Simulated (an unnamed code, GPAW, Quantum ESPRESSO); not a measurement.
# Bands by layer and vacuum level of monolayer Sc2CCl2, part 7 of 7

Aim: the bands that angle-resolved photoemission would see on monolayer Sc2CCl2, and the vacuum level.

unnamed code, Quantum ESPRESSO 7.5 and GPAW 26.7.0; DFT, LDA, plane-wave PAW, default files, scalar-relativistic (the session's first sound run).

So far. Step 4 (Layer-resolved bands, DOS and potential): The largest force component on a free atom is 0.100 eV/Å. The relaxation held a dispersion term that this run leaves out, so the two needn't agree; the term doesn't enter the levels.

## 9. The same cell in GPAW

This step: DFT, LDA, PAW datasets of GPAW, plane waves, scalar-relativistic (GPAW 26.7.0).

GPAW, with its own PAW datasets and plane waves, is a further check on the main run's cell.

Contents of run.py:

```python
import json
import numpy as np
from ase import Atoms
from ase.parallel import paropen
from gpaw import GPAW, PW, FermiDirac, Mixer, MixerDif, setup_paths

atoms = Atoms(['Cl', 'Sc', 'C', 'Sc', 'Cl'],
              cell=[[3.33486, -0.0, -0.0], [-1.66743, 2.888073, -0.0], [-0.0, -0.0, 20.791039]],
              scaled_positions=[[0.333333, 0.666667, 0.636849], [0.666667, 0.333333, 0.558225], [0.0, 0.0, 0.5], [0.333333, 0.666667, 0.441775], [0.666667, 0.333333, 0.363151]],
              pbc=(True, True, True))
params = dict(mode=PW(500),
              xc='LDA',
              kpts={'size': (12, 12, 1), 'gamma': True},
              occupations=FermiDirac(0.02),
              nbands=-8,
              maxiter=200,
              txt='gs.txt',
              mixer=Mixer(0.05, 8, 80))
atoms.calc = calc = GPAW(**params)
atoms.get_potential_energy()
ef = calc.get_fermi_level()
nk, ns = len(calc.get_ibz_k_points()), calc.get_number_of_spins()
out = dict(free=atoms.get_potential_energy(force_consistent=True), ef=ef, nel=calc.get_number_of_electrons(), cell=atoms.cell[:], frac=atoms.get_scaled_positions(wrap=False),
           eig=[[calc.get_eigenvalues(k, s) for k in range(nk)] for s in range(ns)], forces=atoms.get_forces(apply_constraint=False))
out['v'] = calc.get_electrostatic_potential().mean(axis=(0, 1))
out['site_potential'] = calc.get_atomic_electrostatic_potentials()
dos = calc.dos(shift_fermi_level=False)
e = ef + np.arange(-30, 12, 0.05)
out['e'], out['dos'] = e - ef, dos.raw_dos(e, width=0.12)
kpts = [[0.333333, 0.333333, 0.0], [0.316667, 0.316667, 0.0], [0.3, 0.3, 0.0], [0.283333, 0.283333, 0.0], ..., [0.35, 0.3, 0.0]]  # list cut here
bands = calc.fixed_density(kpts=kpts, symmetry='off', txt='bands.txt', convergence={'bands': -2})
out['band_e'] = [[bands.get_eigenvalues(k, s) for k in range(len(kpts))] for s in range(ns)]
bands.write('bands.gpw', mode='all')
with paropen('out.json', 'w') as f:
    json.dump(out, f, default=lambda a: a.tolist())
```

On the command line:

```sh
> OMP_NUM_THREADS=1 mpirun -n 8 gpaw python run.py > run.log
```

Numbers of over 12 decimals in the logs are rounded to 6 here.

The program printed:

```text
__  _  _
 | _ |_)|_||  |
 |__||  | ||/\| - 26.7.0

units:  Angstrom and eV
cores:  8
OpenMP: True

Versions:

Paths:

Git-hashes:

OMP_NUM_THREADS: 1

Environment variables:
  GPAW_CPUPY:          False
  GPAW_DEBUG:          False
  GPAW_MPI_BACKEND:    cgpaw
  GPAW_MPI_OPTIONS:    None
  GPAW_NO_C_EXTENSION: False
  GPAW_NO_GPU_MPI:     False
  GPAW_TRACE:          False
  GPAW_USE_GPUS:       False

Input parameters:
  mode=PW(ecut=500.0),
  kpts=MonkhorstPack(size=(12, 12, 1), gamma=True),
  maxiter=200,
  mixer=Pulay(name='pulay', nmaxold=8, beta=0.05, weight=80, sigma=0.015, g_ss=None),
  nbands=-8,
  occupations=Occupations(name='fermi-dirac', width=0.02, fixmagmom=False),
  xc=XC(name='LDA')

Diagonalizing LCAO Hamiltonian
Converting LCAO to pw mode

         Cl

            Sc

       C Sc

            Cl

Atoms  # Å, Bohr magnetons
|   | symbol |         x |        y |         z |    initial magnetic moments |
|---|--------|-----------|----------|-----------|-----------------------------|
| 0 |     Cl | -0.000002 | 1.925383 | 13.240752 | ( 0.0000,  0.0000,  0.0000) |
| 1 |     Sc |  1.667432 | 0.962690 | 11.606078 | ( 0.0000,  0.0000,  0.0000) |
| 2 |      C |  0.000000 | 0.000000 | 10.395520 | ( 0.0000,  0.0000,  0.0000) |
| 3 |     Sc | -0.000002 | 1.925383 |  9.184961 | ( 0.0000,  0.0000,  0.0000) |
| 4 |     Cl |  1.667432 | 0.962690 |  7.550287 | ( 0.0000,  0.0000,  0.0000) |

Unit cell  # Å
| periodic |         x |         y |         z |   lengths |     angles |
|----------|-----------|-----------|-----------|-----------|------------|
|      yes |  3.334860 | -0.000000 | -0.000000 |  3.334860 |  90.000000 |
|      yes | -1.667430 |  2.888073 | -0.000000 |  3.334860 |  90.000000 |
|      yes | -0.000000 | -0.000000 | 20.791039 | 20.791039 | 120.000004 |

Number of symmetries: 2
Symmetry operations  # r_c * U_cc + t_c -> r_c
|   | kind |            matrix            |
|---|------|------------------------------|
| 0 |  E   |  1, 0, 0,  0, 1, 0,  0, 0, 1 |
| 1 |  i   | -1, 0, 0,  0,-1, 0,  0, 0,-1 |

BZ-sampling:
  Number of BZ points: 144
  Number of IBZ points: 74

  Monkhorst-Pack size: [12, 12, 1]
  Monkhorst-Pack shift: [0.041667, 0.041667, 0.0]

K-points  # in reciprocal-cell coordinates
|     |                                coordinates |     weight |
|-----|--------------------------------------------|------------|
|   0 | ( -0.00000000,  -0.00000000,   0.00000000) | 0.00694444 |
|   1 | ( -0.00000000,   0.08333333,   0.00000000) | 0.01388889 |
|   2 | ( -0.00000000,   0.16666667,   0.00000000) | 0.01388889 |
|   3 | ( -0.00000000,   0.25000000,   0.00000000) | 0.01388889 |
|   4 | ( -0.00000000,   0.33333333,   0.00000000) | 0.01388889 |
|   5 | ( -0.00000000,   0.41666667,   0.00000000) | 0.01388889 |
|   6 | ( -0.00000000,   0.50000000,   0.00000000) | 0.00694444 |
|   7 | (  0.08333333,  -0.41666667,   0.00000000) | 0.01388889 |
|   8 | (  0.08333333,  -0.33333333,   0.00000000) | 0.01388889 |
|   9 | (  0.08333333,  -0.25000000,   0.00000000) | 0.01388889 |
| ... |                                            |            |
|  73 | (  0.50000000,   0.50000000,   0.00000000) | 0.00694444 |

Plane wave coefficients: 5154
Cutoff: 500.0 eV

Spin-components: 1 (collinear spins)
Bands:           28
Projectors:      27
Spin-degeneracy: 2
Datatype:        complex128

  Storage: CPU
  Wave functions: 165_992_064 bytes (20_749_008 per core)
  Projectors: 177_848_640 bytes (22_231_080 per core)

Parallelization:
  kpt:    8
  domain: 1
  band:   1

Density:
  Valence electrons: 40.0
  Components: 1
  Grid points: [ 18  18 108]
  Charge: 0.0  # |e|

Potential:
  Grid points: [ 18  18 108]

species:
  Cl:
    name:    Chlorine
    Z:       17.0
    valence: 7
    core:    10
    charge:  0.0  # [|e|]
    file:    Cl.LDA.gz
    compensation charges:
      type: gauss
      rc: 0.25  # [Å]
      lmax: 2
    cutoffs:
      filter: 1.40  # [Å]
      core: 1.49  # [Å]
    projectors
    | kind |    occ | energy [eV] | rcut [Å] |
    |------|--------|-------------|----------|
    |   3s |  2.000 |     -20.688 |    0.794 |
    |   3p |  5.000 |      -8.701 |    0.794 |
    |    s |        |       6.523 |    0.794 |
    |    p |        |      18.511 |    0.794 |
    |    d |        |       0.000 |    0.794 |

    Using partial waves for Cl as LCAO basis

  Sc:
    name:    Scandium
    Z:       21.0
    valence: 11
    core:    10
    charge:  0.0  # [|e|]
    file:    Sc.LDA.gz
    compensation charges:
      type: gauss
      rc: 0.39  # [Å]
      lmax: 2
    cutoffs:
      filter: 2.14  # [Å]
      core: 1.08  # [Å]
    projectors
    | kind |    occ | energy [eV] | rcut [Å] |
    |------|--------|-------------|----------|
    |   3s |  2.000 |     -54.706 |    1.228 |
    |   4s |  2.000 |      -4.292 |    1.228 |
    |   3p |  6.000 |     -33.568 |    1.281 |
    |   4p |  0.000 |      -1.520 |    1.281 |
    |   3d |  1.000 |      -3.425 |    1.196 |
    |    d |        |      23.786 |    1.196 |

    Using partial waves for Sc as LCAO basis

  C:
    name:    Carbon
    Z:       6.0
    valence: 4
    core:    2
    charge:  0.0  # [|e|]
    file:    C.LDA.gz
    compensation charges:
      type: gauss
      rc: 0.20  # [Å]
      lmax: 2
    cutoffs:
      filter: 1.14  # [Å]
      core: 1.14  # [Å]
    projectors
    | kind |    occ | energy [eV] | rcut [Å] |
    |------|--------|-------------|----------|
    |   2s |  2.000 |     -13.639 |    0.635 |
    |   2p |  2.000 |      -5.414 |    0.635 |
    |    s |        |      13.573 |    0.635 |
    |    p |        |      21.797 |    0.635 |
    |    d |        |       0.000 |    0.635 |

    Using partial waves for C as LCAO basis

Reference energy: -67540.318229  # eV

eigensolver:
  PPCG
  Converge bands: occupied
  niter=2

density mixing:
  Pulay-Mixer
  Linear mixing parameters: 0.05
  Old densities: 8
  Fourier metric: weight=80, sigma=0.015

occupation numbers:
  Fermi-Dirac:
    width: 0.0200  # eV

poisson solver:
  ecut: 4000.0  # eV

xc functional:
  name: None

convergence criteria:
- Maximum [total energy] change in last 3 cyles: 0.0005 eV / valence electron
- Maximum integral of absolute [dens]ity change: 0.0001 electrons / valence electron
- Maximum integral of absolute [eigenst]ate change: 4e-08 eV^2 / valence electron
maximum number of iterations: 200

SCF iterations
|iter     |      energy | eigst |  dens |
|---------|-------------|-------|-------|
|iter:   1|  -37.661668 | +0.61 |       |
|iter:   2|  -36.091047 | -0.55 | -0.99 |
|iter:   3|  -33.313276 | +0.25 | -1.05 |
|iter:   4|  -33.298280 | -0.81 | -1.41 |
|iter:   5|  -33.246856 | -1.76 | -1.44 |
|iter:   6|  -33.224565 | -1.16 | -1.63 |
|iter:   7|  -33.192987 | -1.61 | -1.66 |
|iter:   8|  -33.194297 | -2.37 | -1.95 |
|iter:   9|  -33.202273c| -2.37 | -2.33 |
|iter:  10|  -33.191957c| -2.41 | -2.27 |
|iter:  11|  -33.192255c| -3.62 | -3.08 |
|iter:  12|  -33.192303c| -4.10 | -3.12 |
|iter:  13|  -33.193365c| -3.21 | -3.06 |
|iter:  14|  -33.192206c| -3.41 | -2.78 |
|iter:  15|  -33.192216c| -4.05 | -3.40 |
|iter:  16|  -33.192210c| -4.96 | -3.59 |
|iter:  17|  -33.192212c| -6.30 | -3.77 |
|iter:  18|  -33.192211c| -5.05 | -3.76 |
|iter:  19|  -33.192210c| -5.14 | -3.90 |
|iter:  20|  -33.192210c| -5.90 | -3.93 |
|iter:  21|  -33.192206c| -5.59 | -3.96 |
|iter:  22|  -33.192206c| -7.32 | -4.54c|
|iter:  23|  -33.192206c| -7.67c| -4.50c|

Converged in 23 steps
Energy contributions relative to reference atoms: (reference = -67540.318229)

Energy contributions:
  Kinetic:          29.732120
  Coulomb:         -29.289903
  Zero:              0.327639
  External:          0.000000
  Xc:              -33.962062
  Entropy:          -0.000000
  Spinorbit:         0.000000
  ----------------------------
  Free energy:     -33.192206
  Extrapolated:    -33.192206

dipole moment: (-3.311440, -5.735582, 0.000032)  # |e|*Ang

Fermi level: -0.887
Eigenvalues  # (at kpt = [-0.000, -0.000, 0.000])
| band index |      eig [eV] | occ [0-2] |
|------------|---------------|-----------|
|          0 |       -48.815 |     2.000 |
|        ... |               |           |
|         12 |        -5.068 |     2.000 |
|         13 |        -3.702 |     2.000 |
|         14 |        -3.702 |     2.000 |
|         15 |        -3.474 |     2.000 |
|         16 |        -3.474 |     2.000 |
|         17 |        -2.270 |     2.000 |
|         18 |        -1.216 |     2.000 |
|         19 |        -1.216 |     2.000 |
|         20 |         1.287 |     0.000 |
|         21 |         1.287 |     0.000 |
|         22 |         1.478 |     0.000 |
|         23 |         2.847 |     0.000 |
|         24 |         2.847 |     0.000 |
|         25 |         2.849 |     0.000 |
|         26 |         2.849 |     0.000 |
|         27 |         2.948 |     0.000 |

Gap: 0.666 eV
Transition (v -> c):
  (s=0, k=0, n=19, [-0.00, -0.00, 0.00]) -> (s=0, k=67, n=20, [0.50, -0.00, 0.00])
Direct/indirect transitions are different
Direct gap: 0.968 eV
Transition at: (s=0, k=73, n=19, [0.50, 0.50, 0.00])

Forces  # eV/Ang
|        x |        y |        z |
|----------|----------|----------|
|  0.00001 | -0.00000 |  0.09202 |  # Cl   0
| -0.00002 |  0.00001 |  0.08729 |  # Sc   1
|  0.00000 |  0.00000 |  0.00000 |  # C    2
|  0.00002 | -0.00001 | -0.08729 |  # Sc   3
| -0.00001 |  0.00000 | -0.09202 |  # Cl   4

```

Hardware: 8 MPI ranks of Arm Neoverse V2, shared host.

This step gave:

- free energy: -33.19 eV
- Fermi energy: -0.8867 eV
- gap on the k-mesh: 0.6660 eV
- ionisation potential, upper face: 6.012 eV
- upper vacuum level less the lowest empty level (Kohn–Sham affinity): 5.346 eV
- ionisation potential, lower face: 6.012 eV

A(k,E), total over k along the path and E. Zero: valence-band maximum.

Ten even steps from '0' (0.03 eV⁻¹) to '9' (4.87 eV⁻¹), each cell a mean:
```
233333567777777776677533356532
520000123211111224531110000245
344211011343334542100000000023
002444334556664210000000000110
000001221100000121000000001100
000000000000000001210000021000
000000000000000000012222210000
000000000012321100000011000000
000000123444344433322333210000
223455555432222454333333354322
333333321111211112332110111333
332211000111211100012222222233
000000124689998654321111100000
000014544642123643345555531000
555663244111111134212233468655
467656863322222335755433334664
963355333321112233453100001259
233310000012221000013443345532
000000000000000000000123221000
000000000000000000000000000000
000000000000000000000000000000
000000000000000000000000000000
```
Columns: k along the path (Å⁻¹) from 0 to 2.97; rows upwards: E (eV) from -7.37 to 4.19.

Peaks of A(k,E) at the labelled points: for each region the eleven nearest the zero at most, each over 6 % of that point's highest, and the highest may be left out; weight and spread sum the levels within three half widths or 0.3 eV, so near peaks share levels. Peaks of the spectral function, the first 40 of 66 rows:

| point | weight on | E (eV) | A (1/eV) | weight near the peak | rms spread of levels (eV) |
| --- | --- | --- | --- | --- | --- |
| K | total | -4.61 | 5.406 | 4 | 0.134 |
| K | total | -4.39 | 5.461 | 4 | 0.134 |
| K | total | -3.59 | 4.513 | 2 | 0 |
| K | total | -1.59 | 4.355 | 2 | 0 |
| K | total | -0.67 | 2.265 | 1 | 0 |
| K | total | 3.05 | 2.703 | 3 | 0.194 |
| K | total | 3.43 | 4.611 | 3 | 0.194 |
| K | top | -4.61 | 2.645 | 1.951 | 0.134 |
| K | top | -4.39 | 2.64 | 1.951 | 0.134 |
| K | top | -3.59 | 2.158 | 0.962 | 0 |
| K | top | -1.59 | 0.269 | 0.112 | 0 |
| K | top | -0.67 | 0.285 | 0.124 | 0 |
| K | top | 3.03 | 0.825 | 0.754 | 0.204 |
| K | top | 3.43 | 1.027 | 0.754 | 0.204 |
| K | middle | -1.59 | 3.138 | 1.468 | 0 |
| K | middle | -0.67 | 0.854 | 0.364 | 0 |
| K | middle | 3.05 | 0.504 | 0.736 | 0.17 |
| K | middle | 3.43 | 1.276 | 0.736 | 0.17 |
| Γ | total | -4.85 | 2.208 | 1 | 0 |
| Γ | total | -3.85 | 2.274 | 1 | 0 |
| Γ | total | -2.45 | 5.7 | 4 | 0.114 |
| Γ | total | -2.29 | 5.708 | 4 | 0.114 |
| Γ | total | -1.05 | 2.342 | 1 | 0 |
| Γ | total | 0.01 | 4.338 | 2 | 0 |
| Γ | total | 2.53 | 5.174 | 3 | 0.09 |
| Γ | total | 4.07 | 6.434 | 3 | 0.001 |
| Γ | top | -4.85 | 0.914 | 0.413 | 0 |
| Γ | top | -3.85 | 1.037 | 0.458 | 0 |
| Γ | top | -2.45 | 2.582 | 1.864 | 0.114 |
| Γ | top | -2.29 | 2.707 | 1.864 | 0.114 |
| Γ | top | -1.05 | 0.572 | 0.235 | 0 |
| Γ | top | -0.01 | 0.671 | 0.3 | 0 |
| Γ | top | 2.53 | 1.29 | 0.77 | 0.093 |
| Γ | top | 4.07 | 2.013 | 0.94 | 0.001 |
| Γ | middle | -3.85 | 0.163 | 0.071 | 0 |
| Γ | middle | -2.49 | 0.335 | 0.155 | 0.048 |
| Γ | middle | -1.05 | 0.595 | 0.255 | 0 |
| Γ | middle | 0.01 | 2.289 | 1.074 | 0 |
| Γ | middle | 2.53 | 1.288 | 0.757 | 0.091 |
| Γ | middle | 4.07 | 0.996 | 0.461 | 0.001 |

The planar mean, electrostatic potential oscillates, so the rows of the table below give means over windows of 1.64 Å about each position, cut where the curve ends. Its maxima inside the range that stand out by 2 % of the span (Å: eV): 8.3: -2.73, 9.9: -4.04, 10.9: -4.04, 12.5: -2.73. Its minima: 7.6: -16.1, 9.1: -12.9, 10.4: -8.28, 11.6: -12.9, 13.2: -16.1.

From the valence-band maximum. The planar mean, electrostatic potential by z; means over each step:

| z (Å) | planar mean, electrostatic potential (eV) |
| --- | --- |
| 0.82 | 6.01 |
| 2.46 | 6.01 |
| 4.10 | 6.01 |
| 5.74 | 5.72 |
| 7.38 | -6.29 |
| 9.02 | -7.82 |
| 10.66 | -6.47 |
| 12.30 | -7.87 |
| 13.94 | -1.95 |
| 15.58 | 5.97 |
| 17.22 | 6.01 |
| 18.86 | 6.01 |
| 20.50 | 6.01 |

The DOS has structure finer than the step of the table below, so its rows give means over 0.5 eV, whole bins alone (the curve runs from -16.9 to 3.68 eV). Peaks (eV: height): -15.02: 8.23, -7.82: 3.33, -4.82: 4.47, -3.72: 8.48, -2.92: 4.83, -1.72: 3.25, -0.92: 8.03.

The DOS by E, zero at the valence-band maximum; means over each step:

| E (eV) | DOS (states/eV/cell) |
| --- | --- |
| -16.5 | 0 |
| -16.0 | 0.0485 |
| -15.5 | 2.35 |
| -15.0 | 5.46 |
| -14.5 | 0.138 |
| -14.0 | 0 |
| -13.5 | 0 |
| -13.0 | 0 |
| -12.5 | 0 |
| -12.0 | 0 |
| -11.5 | 0 |
| -11.0 | 0 |
| -10.5 | 0 |
| -10.0 | 0 |
| -9.5 | 0 |
| -9.0 | 0.120 |
| -8.5 | 1.03 |
| -8.0 | 2.23 |
| -7.5 | 0.620 |
| -7.0 | 0 |
| -6.5 | 0 |
| -6.0 | 0 |
| -5.5 | 0.439 |
| -5.0 | 3.27 |
| -4.5 | 2.97 |
| -4.0 | 6.04 |
| -3.5 | 4.61 |
| -3.0 | 3.97 |
| -2.5 | 2.60 |
| -2.0 | 1.11 |
| -1.5 | 2.23 |
| -1.0 | 4.88 |
| -0.5 | 3.19 |
| 0.0 | 0.701 |
| 0.5 | 0.144 |
| 1.0 | 0.816 |
| 1.5 | 0.915 |
| 2.0 | 1.32 |
| 2.5 | 1.81 |
| 3.0 | 1.52 |

Levels are drawn here with a half width of 0.15 eV, so heights of A(k,E) don't compare between steps with other widths.

## 10. One cell, several programs

Each program ran the same cell and functional with its own potentials and basis. Levels are from each run's zero of energy.

| quantity | unnamed code | QE | GPAW |
| --- | --- | --- | --- |
| ionisation potential, upper face (eV) | 6.01 | 6.02 | 6.01 |
| level at K (eV) | -1.59 | -1.59 | -1.59 |
| level at K (eV) | -0.68 | -0.68 | -0.68 |
| level at K (eV) | 3.03 | 3.03 | 3.03 |
| level at K (eV) | 3.44 | 3.44 | 3.44 |
| level at Γ (eV) | -2.49 | -2.49 | -2.49 |
| level at Γ (eV) | -2.25 | -2.26 | -2.26 |
| level at Γ (eV) | -1.05 | -1.05 | -1.05 |
| level at Γ (eV) | 0.00 | 0.00 | 0.00 |
| level at M (eV) | -1.91 | -1.91 | -1.92 |
| level at M (eV) | -0.81 | -0.81 | -0.81 |
| level at M (eV) | -0.30 | -0.30 | -0.30 |
| level at M (eV) | 0.66 | 0.66 | 0.67 |

## 11. What came out

| Property | Result |
| --- | --- |
| ionisation potential | 6.01 eV |
| electron affinity (Kohn–Sham) | 5.35 eV |

What this shows: The valence top of monolayer Sc2CCl2 lies 6.01 eV below the vacuum and the lowest empty level 5.35 eV. The gap on the path is indirect, from Γ to M. At 21.2 eV the valence spectrum has its highest listed peaks within 10.8 eV at 0.8 eV (C 2p), 2.9 eV (Cl 3p) and 3.8 eV (Cl 3p). At 1486.7 eV the valence spectrum has its highest listed peak within 13 eV at 3.8 eV (Cl 3p), and the deeper Sc 3p line at 26.5 eV is higher still (without the spin–orbit splitting that a measurement shows). The shell named is the one with most of the intensity, cross sections included, not always the one with most states there. In the main run, from 1486.7 eV towards hard X-rays the Cl 3s share grows by 17 points, as its cross section falls more slowly with photon energy than those of the shells it gains on. The plane-wave programs agree on the ionisation potential, upper face to 0.01 eV. Over the 12 levels in this table, those of QE differ from the unnamed code's by 0.002 eV on average and 0.003 eV at most, matching each to the nearest level within 0.3 eV. Over the 12 levels in this table, those of GPAW differ from the unnamed code's by 0.002 eV on average and 0.004 eV at most, matching each to the nearest level within 0.3 eV. The structure comes from a computed Materials Project entry, not from a measurement. The affinity uses the Kohn–Sham gap, which is too small, so the true affinity is lower and the true ionisation potential usually higher.

[Logs are printed without paths, hosts, clocks, repeated set-up lines and the standing remarks that a program may print on its own settings, such as how far it seeks lower states.]

[Hosts, paths, dates, database ids (printed as entryN), source tags and the programs' standing remarks are cut or masked in the printed files.]

[Maps of the electrostatic potential energy from the unnamed code leave out the sawtooth potential of an applied field or a dipole correction, so their vacuum need not be flat; work functions include it.]
